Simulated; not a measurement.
# Resistivity and sheet resistance of a 13 nm single-crystal ruthenium film with diffuse surfaces at 300 K

Ruthenium is considered for the narrowest wires on a chip, where scattering at surfaces adds to the resistance of the bulk metal. A single-crystal film isolates this surface contribution from that of grain boundaries. The film here is 13 nm thick, has its faces normal to the hexagonal c axis and carries current in the basal plane. What are its resistivity and sheet resistance at 300 K if the surfaces scatter fully diffusely? The first attempt below contains an error, which a later check exposes and which is then corrected.

## From the Boltzmann equation to the film conductivity

The film fills $0<z<d$, and the field $E$ points along $x$. Write the electron distribution as $f_0+g$. With a bulk relaxation time $\tau$, the linear steady-state Boltzmann equation is

$$v_z\frac{\partial g}{\partial z}+\frac{g}{\tau}=eE\,v_x\frac{\partial f_0}{\partial\varepsilon}.$$

Far from any wall, $g_0=eE\tau v_x\,\partial f_0/\partial\varepsilon$. Inserting this in the current density and setting $\tau=\lambda/v$, with one mean free path $\lambda$ for all electrons, gives

$$\frac{1}{\rho_0\lambda}=2e^2\int\frac{d^3k}{(2\pi)^3}\,\frac{v_x^2}{v}\left(-\frac{\partial f_0}{\partial\varepsilon}\right).$$

The right side belongs to the Fermi surface alone, so the product $\rho_0\lambda$ is practically independent of temperature.

Now take a spherical Fermi surface and let $u=\cos\theta=v_z/v$. For electrons moving away from the lower wall, $u>0$, the general solution is

$$g=g_0\left[1-A\,e^{-z/(\lambda u)}\right].$$

A diffuse wall removes all drift, so $g(0)=0$ and $A=1$. If a fraction $p$ is reflected specularly, the leaving electrons keep $p$ times the drift of the arriving ones. By mirror symmetry the arriving electrons have the drift found at the end of a full crossing:

$$1-A=p\left(1-A\,e^{-\kappa/u}\right),\qquad A=\frac{1-p}{1-p\,e^{-\kappa/u}},\qquad \kappa=\frac{d}{\lambda}.$$

The average of the exponential over the thickness is

$$\frac1d\int_0^d e^{-z/(\lambda u)}\,dz=\frac{u}{\kappa}\left(1-e^{-\kappa/u}\right).$$

Each direction contributes to the current in proportion to $v_x^2$, hence to $1-u^2$ after averaging over the azimuth. Since $\int_0^1(1-u^2)\,du=2/3$, and electrons moving towards the upper and lower walls contribute equally,

$$\frac{\sigma}{\sigma_0}=1-\frac{3(1-p)}{2\kappa}\int_0^1\frac{(u-u^3)(1-e^{-\kappa/u})}{1-p\,e^{-\kappa/u}}\,du.$$

## The loss at one wall

In a thick conductor each wall acts alone. The missing drift, integrated over the distance from a diffuse wall, is $\int_0^\infty e^{-z/(\lambda u)}dz=\lambda u$ for the electrons leaving it. Averaged over all directions, including those approaching the wall, this is

$$\frac{\int_0^1(1-u^2)\,\lambda u\,du}{\int_{-1}^{1}(1-u^2)\,du}=\frac{\lambda/4}{4/3}=\frac{3\lambda}{16}.$$

A wall therefore costs as much current as a dead layer of thickness $3\lambda/16$. For a cross-section of perimeter $P$ and area $S$, to first order in $\lambda P/S$,

$$\rho\approx\rho_0\left(1+\frac{3\lambda}{16}\frac{P}{S}\right).$$

Overlap of the layers at corners is of second order.

## Data and first attempt

| quantity | symbol | value | unit | origin |
| --- | --- | --- | --- | --- |
| bulk phonon-limited resistivity at 300 K along the current | $\rho_0$ | 7.595 | µΩ cm | computed [1] |
| product of resistivity and mean free path along the current, from the Fermi surface alone (constant mean free path) | $\rho_0\lambda$ | 5.112 | 10⁻¹⁶ Ω m² | computed [1] |
| film thickness | $d$ | 13 | nm | chosen condition |
| specularity for the what-if step | $p$ | 0.5 | – | chosen condition |
| meshes of the full calculation: k mesh of the density; phonon wavevectors solved; fine mesh of the Fermi-surface sums (the scattering mesh) | $\text{meshes}$ | 12×12×6; 3×3×2; 24×24×12 | – | computed [1] |
| change of the reference for this section from the next coarser mesh (it doesn't bound the error) | $\delta_{sec}$ | 11 | % | computed [1] |
| mass-enhancement coupling constant | $\lambda_{ep}$ | 0.470 | – | computed [1] |
| transport coupling constant, mean of the axes | $\lambda_{tr}$ | 0.490 | – | computed [1] |
| volume per atom of the cell used | $V_{calc}$ | 13.76 | Å³ | computed [1] |
| volume per atom of the measured cell | $V_{exp}$ | 13.57 | Å³ | cell of a diffraction study, from a crystallographic database (temperature not stated) |

[1] Computed: unnamed code, DFT PBE, scalar-relativistic, plane waves, PAW.

The starting structure of the calculation was taken from the Crystallography Open Database. With $1\ \mu\Omega\,\mathrm{cm}=10^{-8}\ \Omega\,\mathrm{m}$, the mean free path is

$$\lambda=\frac{\rho_0\lambda}{\rho_0}=\frac{5.112\times10^{-16}\ \Omega\,\mathrm{m^2}}{7.595\times10^{-8}\ \Omega\,\mathrm{m}}=6.731\times10^{-9}\ \mathrm{m}=6.731\ \mathrm{nm},$$

and the reduced thickness is

$$\kappa=\frac{13.00\ \mathrm{nm}}{6.731\ \mathrm{nm}}=1.931.$$

A section of side $d$ has $P=4d$ and $S=d^2$, so $P/S=4/d$ and the surface term is $3/(4\kappa)$:

$$\rho=7.595\left(1+\frac{3}{4\times1.931}\right)=10.5\ \mu\Omega\,\mathrm{cm}.$$

## A wide strip exposes the error

A strip of width $w$ and thickness $d$ has

$$\frac{P}{S}=\frac{2(w+d)}{wd}=\frac2d+\frac2w.$$

As $w$ grows, the strip becomes a film and the ratio tends to $2/d$. The value used above was $4/d$, which belongs to a square wire. It counted two side walls that the film does not have, and so doubled the surface term.

With two walls the term is $3/(8\kappa)$. The slab integral agrees: for $\kappa\gg1$ the exponentials vanish, the integral is $1/2-1/4=1/4$, and inversion to first order gives

$$\rho\approx\rho_0\left[1+\frac{3(1-p)}{8\kappa}\right].$$

For diffuse surfaces the corrected value is

$$\rho_{thick}=7.595\left(1+\frac{3}{8\times1.931}\right)=9.07\ \mu\Omega\,\mathrm{cm}.$$

## The full integral

The film is only about two mean free paths thick, so the integral should be evaluated without the thick-film limit. For $p=0$ and $\kappa=1.931$ its integrand is:

integrand of the Fuchs-Sondheimer integral for p = 0 (pure mathematics):

| u | (u − u³)(1 − e^(−κ/u)) |
| --- | --- |
| 0 | 0 |
| 0.100 | 0.0990 |
| 0.200 | 0.192 |
| 0.300 | 0.273 |
| 0.400 | 0.333 |
| 0.500 | 0.367 |
| 0.600 | 0.369 |
| 0.700 | 0.334 |
| 0.800 | 0.262 |
| 0.900 | 0.151 |
| 1.00 | 0 |

A fine trapezoid rule in $u$ gives $I=0.2403$. Simpson's rule on the eleven points, with spacing 0.1 and weights 1, 4, 2, …, 4, 1, comes within about a per cent. Then

$$\rho_{FS}=\frac{\rho_0}{1-3I/(2\kappa)}=\frac{7.595}{1-\dfrac{3\times0.2403}{2\times1.931}}=9.34\ \mu\Omega\,\mathrm{cm}.$$

This exceeds the thick-film value because the first-order inversion drops positive higher terms. They outweigh the small reduction of $I$ below $1/4$.

For this film, sheet resistance is resistivity divided by thickness:

$$R_s=\frac{\rho_{FS}}{d}=\frac{9.34\times10^{-8}\ \Omega\,\mathrm{m}}{13.00\times10^{-9}\ \mathrm{m}}=7.18\ \Omega\ \text{per square}.$$

If half the electrons were reflected specularly, the thick-film formula would give

$$\rho_p=7.595\left(1+\frac{3(1-0.5000)}{8\times1.931}\right)=8.33\ \mu\Omega\,\mathrm{cm}.$$

## Comparison with a fuller calculation

The reference is also computed. It solves the diffuse film on the calculated Fermi surface, giving each state its own velocity and scattering rate.

| quantity | model | reference value | unit | model less reference |
| --- | --- | --- | --- | --- |
| film resistivity, full integral | 9.34 | 9.30 (a) | µΩ cm | +0.040 (+0.4 %) |
| film resistivity, thick-film formula | 9.07 | 9.30 (a) | µΩ cm | −0.23 (−2.5 %) |

(a) Full calculation, as in [1].

Both formulas lie closer to the reference than its last mesh refinement moved it, which was 11 %, or roughly 1 µΩ cm. This change does not bound the remaining error. The whole surface contribution in the model is only about 1.7 µΩ cm, so the comparison is a weak test of that contribution. It cannot decide between the two formulas; the full integral is preferred because it makes one approximation fewer.

The inputs come from the same electronic-structure calculation, so the agreement does not test the bulk resistivity either. That resistivity is not yet converged in the scattering mesh. At fixed $\rho_0\lambda$, the thick-film formula passes an error in $\rho_0$ to the film unchanged: 10 % of $\rho_0$ is about 0.8 µΩ cm. A prudent reading of the result is therefore about 9 µΩ cm and 7 Ω per square, with a doubt of at least ten per cent.

## Where the formulas hold

**Size.** The thick-film formula needs $d\gg\lambda$; the full integral extends the model to thinner films. At a few nanometres the quantised states of the film and the detailed roughness of its surfaces begin to matter. In polycrystalline films grain boundaries add resistance, and a conducting liner needs its own current path.

**Crystal direction.** The wall loss depends on velocities along c, which $\rho_0\lambda$ for basal-plane current does not fix. A strongly anisotropic Fermi surface calls for a sum over its actual states.

**Temperature.** On cooling, $\lambda$ grows and the thick-film formula fails first. Small-angle phonon scattering then also undermines a single relaxation time, until defects limit the bulk path. On strong heating, thermal expansion and anharmonicity change $\rho_0$, and the Boltzmann picture itself fails once $\lambda$ approaches the atomic spacing.

**Doping and coupling.** Dilute impurities shorten $\lambda$ but leave $\rho_0\lambda$ nearly unchanged; heavy alloying alters the Fermi surface and requires a new value. The coupling must be weak enough for electrons to travel many atomic spacings between collisions, as they do here. Beyond that, a transport theory without well-defined quasiparticles takes over.

Measured cost of this study's runs, whether or not they are used above (PBE, Ru, 2 atoms, cutoff 420 eV), all on 4 threads of Arm Neoverse V2, shared host:

| run | k-mesh | q-mesh | dense mesh | runs | wall time |
| --- | --- | --- | --- | --- | --- |
| cell relaxation | 12×12×8 | – | – | 2 | 2.5 to 3.3 s each |
| DFPT phonons and electron-phonon coupling | 12×12×6 | 3×3×2 | 24×24×12 | 1 | 6.6 min |
